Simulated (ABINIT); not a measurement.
# A GW run on FeS2 (Marcasite) in ABINIT, with inputs changed

What do changed inputs do to GW on FeS2 (Marcasite)?

Main program and level: ABINIT 10.8.3; PBE and many-body steps on it, plane waves.

## (1) Starting point

It takes space group Pnnm (No. 58, orthorhombic). Conventional cell: a = 4.445 Å, b = 5.425 Å, c = 3.386 Å, α = 90.00°, β = 90.00°, γ = 90.00°. Fe has 6 S at 2.24 to 2.25 Å nearest. Nearest to S lie 1 S at 2.21 Å and 3 Fe at 2.24 to 2.25 Å. Farther neighbours and most contacts between anions are not listed.

The cell and positions come from the Crystallography Open Database and are kept as given unless a step says otherwise.

## (2) Screening, 2×2×4 mesh, 78 bands, screening to 108.8 eV

This step: ABINIT 10.8.3; RPA screening on PBE, plane waves, norm-conserving pseudopotentials.

The RPA dielectric matrix is built and inverted for each q.

run.abi

```
acell 3*1.0 Angstrom
rprim 
  4.444600000000 0.000000000000 0.000000000000
  0.000000000000 5.424600000000 0.000000000000
  0.000000000000 0.000000000000 3.386400000000
ntypat 2
znucl 26 16
natom 6
typat 1 1 2 2 2 2
xred 
  0.000000000000 0.000000000000 0.000000000000
  0.500000000000 0.500000000000 0.500000000000
  0.200400000000 0.378700000000 0.000000000000
  0.799600000000 0.621300000000 0.000000000000
  0.700400000000 0.121300000000 0.500000000000
  0.299600000000 0.878700000000 0.500000000000
pp_dirpath "pseudos"
pseudos "Fe.upf, S.upf"
ecut 41
ngkpt 2 2 4
nshiftk 1
shiftk 0 0 0
kptopt 1
chksymbreak 0
istwfk *1
occopt 1
irdwfk 1
optdriver 3
nband 78
ecuteps 4
inclvkb 2
awtr 1
symchi 1
indata_prefix "in"
outdata_prefix "out"
tmpdata_prefix "tmp"
```

Command:

```
> OMP_NUM_THREADS=1 mpirun -n 16 abinit run.abi > log
```

What it wrote:

```text
.Version 10.8.3 of ABINIT. v10.8.2 released Aug 2026.

 Symmetries : space group Pn n m (# 58); Bravais oP (primitive ortho.)
[... echo of the input left out ...]
== DATASET  1 ==================================================================
-   mpi_nproc: 16, omp_nthreads: 1 (-1 if OMP is not activated)

--- !DatasetInfo
iteration_state: {dtset: 1, }
dimensions: {natom: 6, nkpt: 12, mband: 78, nsppol: 1, nspinor: 1, nspden: 1, mpw: 6944, }
cutoff_energies: {ecut:  41.0, pawecutdg:  -1.0, }
electrons: {nelect:   5.60000000E+01, charge:   0.00000000E+00, occopt:   1.00000000E+00, tsmear:   1.00000000E-02, }

 SCREENING: Calculation of the susceptibility and dielectric matrices

 Based on a program developped by R.W. Godby, V. Olevano, G. Onida, and L. Reining.
 Incorporated in ABINIT by V. Olevano, G.-M. Rignanese, and M. Torrent.
.Using double precision arithmetic ; gwpc =  8

[... cell and pseudopotentials left out ...]
--------------------------------------------------------------------------------

 ==== K-mesh for the wavefunctions ====
 Number of points in the irreducible wedge :    12
[... list of points left out ...]
 Together with  8 symmetry operations and time-reversal symmetry
 yields    16 points in the full Brillouin Zone.

 ==== Q-mesh for the screening function ====
 Number of points in the irreducible wedge :    12
[... list of points left out ...]
 Together with  8 symmetry operations and time-reversal symmetry
 yields    16 points in the full Brillouin Zone.

 setmesh: FFT mesh size selected  =    40x   48x   32
          total number of points  =        61440

 vcoul_init : cutoff-mode = AUXILIARY_FUNCTION
 q-points for optical limit:   1
     1)      0.000010    0.000020    0.000030

- screening: taking advantage of time-reversal symmetry
- Maximum band index for partially occupied states nbvw = 28
- Remaining bands to be divided among processors   nbcw = 50
- Number of bands treated by each node ~3

 Number of electrons calculated from density =   56.0000; Expected =   56.0000
 average of density, n =  0.101637
 r_s =    1.3293
 omega_plasma =   30.7526 [eV]

 calculating chi0 at frequencies [eV] :
  1    0.000000E+00    0.000000E+00
  2    0.000000E+00    3.075261E+01

--------------------------------------------------------------------------------
  q-point number  1        q = ( 0.000000, 0.000000, 0.000000) [r.l.u.]
--------------------------------------------------------------------------------
[... chi0 elements left out ...]
 For q-point:  0.000010 0.000020 0.000030
  dielectric constant =  18.3802
  dielectric constant without local fields =  19.0662

  Average fulfillment of the sum rule on Im[epsilon] for q-point    1 :     37.05  [%]
[... wings left out ...]
  q-point number  2        q = ( 0.500000, 0.000000, 0.000000) [r.l.u.]
--------------------------------------------------------------------------------
[... chi0 elements left out ...]
  Average fulfillment of the sum rule on Im[epsilon] for q-point    2 :     44.50  [%]

 [... 10 further q-points ...]
```

Elapsed: 50 s, on 16 MPI ranks of Arm Neoverse N1, shared host; peak memory 7.2 GiB.

Numbers from this step:

| Property | Result |
| --- | --- |
| ε∞ with local fields, on this mesh, along the program's q direction | 18.38 |
| the same without local fields | 19.07 |
| plasma frequency | 30.75 eV |
| plane waves in the screening matrix | 215 |

Local fields lower ε∞ by 4 %. On a Γ-centred mesh this coarse the value itself is usually too large, while a short band sum pulls it down.

## (3) Base

The self-energy is evaluated for the states that the input lists, and the levels follow from it, in one-shot runs by the linearised quasiparticle equation.

This step: G0W0 on PBE, plane waves, norm-conserving pseudopotentials.

Changes to run.abi since step 2:

```diff
@@ -27,8 +27,19 @@
 irdwfk 1
-optdriver 3
+optdriver 4
 nband 78
+gwcalctyp 0
+ecutsigx 41
+symsigma 1
+nkptgw 3
+kptgw 
+  0.0000000000 0.5000000000 0.2500000000
+  0.0000000000 0.5000000000 0.5000000000
+  0.0000000000 0.0000000000 0.0000000000
+bdgw 
+  27 30
+  27 30
+  27 30
 ecuteps 4
-inclvkb 2
-awtr 1
-symchi 1
+irdscr 1
+ppmodel 1
 indata_prefix "in"
```

What it wrote:

```text
.Version 10.8.3 of ABINIT. v10.8.2 released Aug 2026.

 Symmetries : space group Pn n m (# 58); Bravais oP (primitive ortho.)
[... echo of the input left out ...]
== DATASET  1 ==================================================================
-   mpi_nproc: 16, omp_nthreads: 1 (-1 if OMP is not activated)

--- !DatasetInfo
iteration_state: {dtset: 1, }
dimensions: {natom: 6, nkpt: 12, mband: 78, nsppol: 1, nspinor: 1, nspden: 1, mpw: 6944, }
cutoff_energies: {ecut:  41.0, pawecutdg:  -1.0, }
electrons: {nelect:   5.60000000E+01, charge:   0.00000000E+00, occopt:   1.00000000E+00, tsmear:   1.00000000E-02, }

 SIGMA: Calculation of the GW corrections

 Based on a program developped by R.W. Godby, V. Olevano, G. Onida, and L. Reining.
 Incorporated in ABINIT by V. Olevano, G.-M. Rignanese, and M. Torrent.
.Using double precision arithmetic ; gwpc =  8

[... cell and pseudopotentials left out ...]
--------------------------------------------------------------------------------

 ==== K-mesh for the wavefunctions ====
 Number of points in the irreducible wedge :    12
[... list of points left out ...]
 Together with  8 symmetry operations and time-reversal symmetry
 yields    16 points in the full Brillouin Zone.

 ==== Q-mesh for screening function ====
 Number of points in the irreducible wedge :    12
[... list of points left out ...]
 Together with  8 symmetry operations and time-reversal symmetry
 yields    16 points in the full Brillouin Zone.

 vcoul_init : cutoff-mode = AUXILIARY_FUNCTION
 q-points for optical limit:   1
     1)      0.000010    0.000020    0.000030
 setmesh: FFT mesh size selected  =    50x   60x   40
          total number of points  =       120000

 Number of electrons calculated from density =   56.0000; Expected =   56.0000
 average of density, n =  0.101637
 r_s =    1.3293
 omega_plasma =   30.7526 [eV]

 === KS Band Gaps ===
  >>>> For spin  1
   Minimum direct gap =   1.1345 [eV], located at k-point      :   0.0000  0.5000  0.5000
   Fundamental gap    =   0.8106 [eV], Top of valence bands at :   0.0000  0.5000  0.2500
                                       Bottom of conduction at :   0.0000  0.5000  0.5000
 SIGMA fundamental parameters:
 PLASMON POLE MODEL  1
 number of plane-waves for SigmaX                 6907
 number of plane-waves for SigmaC and W            215
 number of plane-waves for wavefunctions          6907
 number of bands                                    78
 number of independent spin polarizations            1
 number of spinorial components                      1
 number of k-points in IBZ                          12
 number of q-points in IBZ                          12
 number of symmetry operations                       8
 number of k-points in BZ                           16
 number of q-points in BZ                           16
 number of frequencies for dSigma/dE                 9
 frequency step for dSigma/dE [eV]                0.25
 number of omega for Sigma on real axis              0
 max omega for Sigma on real axis  [eV]           0.00
 zcut for avoiding poles [eV]                     0.10

 EPSILON^-1 parameters (SCR file):
 dimension of the eps^-1 matrix on file            215
 dimension of the eps^-1 matrix used               215
 number of plane-waves for wavefunctions          6907
 number of bands                                    78
 number of q-points in IBZ                          12
 number of frequencies                               2
 number of real frequencies                          1
 number of imag frequencies                          1

 matrix elements of self-energy operator (all in [eV])

 Perturbative Calculation

--- !SelfEnergy_ee
iteration_state: {dtset: 1, }
kpoint     : [   0.000,    0.500,    0.250, ]
spin       : 1
KS_gap     :    1.334
QP_gap     :    1.561
Delta_QP_KS:    0.227
data: !SigmaeeData |
     Band     E0 <VxcDFT>   SigX SigC(E0)      Z dSigC/dE  Sig(E)    E-E0       E
       27   9.279 -25.352 -29.986   6.193   0.716  -0.397 -24.236   1.116  10.395
       28   9.279 -25.352 -29.986   6.193   0.716  -0.397 -24.236   1.116  10.395
       29  10.614 -23.293 -17.822  -3.644   0.735  -0.361 -21.951   1.343  11.956
       30  10.614 -23.293 -17.822  -3.644   0.735  -0.361 -21.951   1.343  11.956

--- !SelfEnergy_ee
iteration_state: {dtset: 1, }
kpoint     : [   0.000,    0.500,    0.500, ]
spin       : 1
KS_gap     :    1.134
QP_gap     :    1.475
Delta_QP_KS:    0.341
data: !SigmaeeData |
     Band     E0 <VxcDFT>   SigX SigC(E0)      Z dSigC/dE  Sig(E)    E-E0       E
       27   8.956 -27.084 -32.469   7.146   0.699  -0.431 -25.853   1.231  10.187
       28   8.956 -27.084 -32.469   7.146   0.699  -0.431 -25.853   1.231  10.187
[...]
--- !SelfEnergy_ee
iteration_state: {dtset: 1, }
kpoint     : [   0.000,    0.000,    0.000, ]
spin       : 1
KS_gap     :    1.739
QP_gap     :    1.198
Delta_QP_KS:   -0.541
data: !SigmaeeData |
     Band     E0 <VxcDFT>   SigX SigC(E0)      Z dSigC/dE  Sig(E)    E-E0       E
[...]
28   8.753 -25.492 -27.721   3.928   0.716  -0.396 -24.275   1.217   9.970
       29  10.492 -13.163  -9.290  -3.016   0.789  -0.267 -12.487   0.676  11.169
       30  10.678 -26.698 -22.171  -2.438   0.718  -0.393 -25.198   1.500  12.178

== END DATASET(S) ==============================================================
================================================================================

 -outvars: echo values of variables after computation  --------
           etotal      0.0000000000E+00
            nband          78
             nkpt          12
          spgroup          58
 [... the other variables as echoed above ...]

 Calculation completed.
```

It took 8.7 s on 16 MPI ranks; peak memory 2.7 GiB.

This step gave:

```
G0W0 gap on the points computed              : 0.7740 eV
starting gap on the mesh                     : 0.8106 eV
k of the valence top                         : 0, 0.5, 0.25
k of the conduction bottom                   : 0, 0, 0
Z at the valence top                         : 0.716
Z at the conduction bottom                   : 0.789
least direct G0W0 gap on the computed points : 1.199 eV
```

The gap on the mesh goes from 0.81 eV to 0.77 eV, a correction of −0.04 eV.

## (4) Scissors in G

Changes to run.abi since step 3:

```diff
@@ -44,2 +44,3 @@
 ppmodel 1
+mbpt_sciss 1.0 eV
 indata_prefix "in"
```

What it wrote:

```text
.Version 10.8.3 of ABINIT. v10.8.2 released Aug 2026.

 Symmetries : space group Pn n m (# 58); Bravais oP (primitive ortho.)
[... echo of the input left out ...]
== DATASET  1 ==================================================================
-   mpi_nproc: 16, omp_nthreads: 1 (-1 if OMP is not activated)

--- !DatasetInfo
iteration_state: {dtset: 1, }
dimensions: {natom: 6, nkpt: 12, mband: 78, nsppol: 1, nspinor: 1, nspden: 1, mpw: 6944, }
cutoff_energies: {ecut:  41.0, pawecutdg:  -1.0, }
electrons: {nelect:   5.60000000E+01, charge:   0.00000000E+00, occopt:   1.00000000E+00, tsmear:   1.00000000E-02, }

 SIGMA: Calculation of the GW corrections

 Based on a program developped by R.W. Godby, V. Olevano, G. Onida, and L. Reining.
 Incorporated in ABINIT by V. Olevano, G.-M. Rignanese, and M. Torrent.
.Using double precision arithmetic ; gwpc =  8

[... cell and pseudopotentials left out ...]
--------------------------------------------------------------------------------

 ==== K-mesh for the wavefunctions ====
 Number of points in the irreducible wedge :    12
[... list of points left out ...]
 Together with  8 symmetry operations and time-reversal symmetry
 yields    16 points in the full Brillouin Zone.

 ==== Q-mesh for screening function ====
 Number of points in the irreducible wedge :    12
[... list of points left out ...]
 Together with  8 symmetry operations and time-reversal symmetry
 yields    16 points in the full Brillouin Zone.

 vcoul_init : cutoff-mode = AUXILIARY_FUNCTION
 q-points for optical limit:   1
     1)      0.000010    0.000020    0.000030
 setmesh: FFT mesh size selected  =    50x   60x   40
          total number of points  =       120000

 Number of electrons calculated from density =   56.0000; Expected =   56.0000
[...]
number of plane-waves for wavefunctions          6907
 number of bands                                    78
 number of q-points in IBZ                          12
 number of frequencies                               2
 number of real frequencies                          1
 number of imag frequencies                          1

 matrix elements of self-energy operator (all in [eV])

 Perturbative Calculation

--- !SelfEnergy_ee
iteration_state: {dtset: 1, }
kpoint     : [   0.000,    0.500,    0.250, ]
spin       : 1
KS_gap     :    1.334
QP_gap     :    1.718
Delta_QP_KS:    0.383
data: !SigmaeeData |
     Band     E0 <VxcDFT>   SigX SigC(E0)      Z dSigC/dE  Sig(E)    E-E0       E
       27   9.279 -25.352 -29.986   6.249   0.718  -0.393 -24.193   1.159  10.439
       28   9.279 -25.352 -29.986   6.249   0.718  -0.393 -24.193   1.159  10.439
       29  10.614 -23.293 -17.822  -3.737   0.738  -0.354 -21.751   1.543  12.156
[...]
--- !SelfEnergy_ee
iteration_state: {dtset: 1, }
kpoint     : [   0.000,    0.500,    0.500, ]
spin       : 1
KS_gap     :    1.134
QP_gap     :    1.644
Delta_QP_KS:    0.510
data: !SigmaeeData |
     Band     E0 <VxcDFT>   SigX SigC(E0)      Z dSigC/dE  Sig(E)    E-E0       E
[...]
--- !SelfEnergy_ee
iteration_state: {dtset: 1, }
kpoint     : [   0.000,    0.000,    0.000, ]
spin       : 1
KS_gap     :    1.739
QP_gap     :    1.274
Delta_QP_KS:   -0.465
data: !SigmaeeData |
     Band     E0 <VxcDFT>   SigX SigC(E0)      Z dSigC/dE  Sig(E)    E-E0       E
[...]
29  10.492 -13.163  -9.290  -3.085   0.792  -0.262 -12.331   0.832  11.325
       30  10.678 -26.698 -22.171  -2.567   0.723  -0.382 -25.004   1.694  12.372

== END DATASET(S) ==============================================================
================================================================================

 -outvars: echo values of variables after computation  --------
           etotal      0.0000000000E+00
            nband          78
             nkpt          12
          spgroup          58
 [... the other variables as echoed above ...]

 Calculation completed.
```

Run time: 8.7 s. Hardware: 16 MPI ranks; peak memory 2.7 GiB.

Numbers from this step:

| Item | Value |
| --- | --- |
| G0W0 gap on the points computed | 0.8860 eV |
| starting gap on the mesh | 0.8106 eV |
| k of the valence top | 0, 0.5, 0.25 |
| k of the conduction bottom | 0, 0, 0 |
| Z at the valence top | 0.718 |
| Z at the conduction bottom | 0.792 |
| least direct G0W0 gap on the computed points | 1.275 eV |

## (5) No symmetry in the self-energy

Changes to run.abi since step 4:

```diff
@@ -31,3 +31,3 @@
 ecutsigx 41
-symsigma 1
+symsigma 0
 nkptgw 3
@@ -44,3 +44,2 @@
 ppmodel 1
-mbpt_sciss 1.0 eV
 indata_prefix "in"
```

What it wrote:

```text
.Version 10.8.3 of ABINIT. v10.8.2 released Aug 2026.

 Symmetries : space group Pn n m (# 58); Bravais oP (primitive ortho.)
[... echo of the input left out ...]
== DATASET  1 ==================================================================
-   mpi_nproc: 16, omp_nthreads: 1 (-1 if OMP is not activated)

--- !DatasetInfo
iteration_state: {dtset: 1, }
dimensions: {natom: 6, nkpt: 12, mband: 78, nsppol: 1, nspinor: 1, nspden: 1, mpw: 6944, }
cutoff_energies: {ecut:  41.0, pawecutdg:  -1.0, }
[...]
Band     E0 <VxcDFT>   SigX SigC(E0)      Z dSigC/dE  Sig(E)    E-E0       E
[...]
29  10.492 -13.163  -9.290  -3.016   0.789  -0.267 -12.487   0.676  11.169
       30  10.678 -26.698 -22.171  -2.438   0.718  -0.393 -25.198   1.500  12.178

== END DATASET(S) ==============================================================
================================================================================

 -outvars: echo values of variables after computation  --------
           etotal      0.0000000000E+00
            nband          78
             nkpt          12
          spgroup          58
 [... the other variables as echoed above ...]

 Calculation completed.
```

It took 9.7 s on 16 MPI ranks; peak memory 3 GiB.

This step gave:

```
G0W0 gap on the points computed              : 0.7730 eV
starting gap on the mesh                     : 0.8106 eV
k of the valence top                         : 0, 0.5, 0.25
k of the conduction bottom                   : 0, 0, 0
least direct G0W0 gap on the computed points : 1.199 eV
```

Against G0W0 in ABINIT (2×2×4 mesh, 78 bands, screening to 108.8 eV, Godby-Needs plasmon pole), the gap moves by −0.001 eV.

(Continued in part 2 of 2.)

[Paths, hosts, dates, memory and timing lines, banners, echoed tables and standing remarks are left out of the program output.]

[Logs are printed without paths, hosts, clocks, repeated set-up lines and the standing remarks that a program may print on its own settings, such as how far it seeks lower states.]

[Runs of the session that timed out or met a known fault of the program may be left out.]

[Hosts, paths, dates, database ids (printed as entryN), source tags and the programs' standing remarks are cut or masked in the printed files.]

[G0W0 gaps are taken among the corrected bands and points alone; a level outside them can change the order at an edge.]

[Where the unnamed code stands beside ABINIT at settings called matched, ABINIT's density can come from a denser mesh and the files from another edition; pairs whose starting gaps differed by over 0.03 eV were left out, so agreement reads better than it is.]
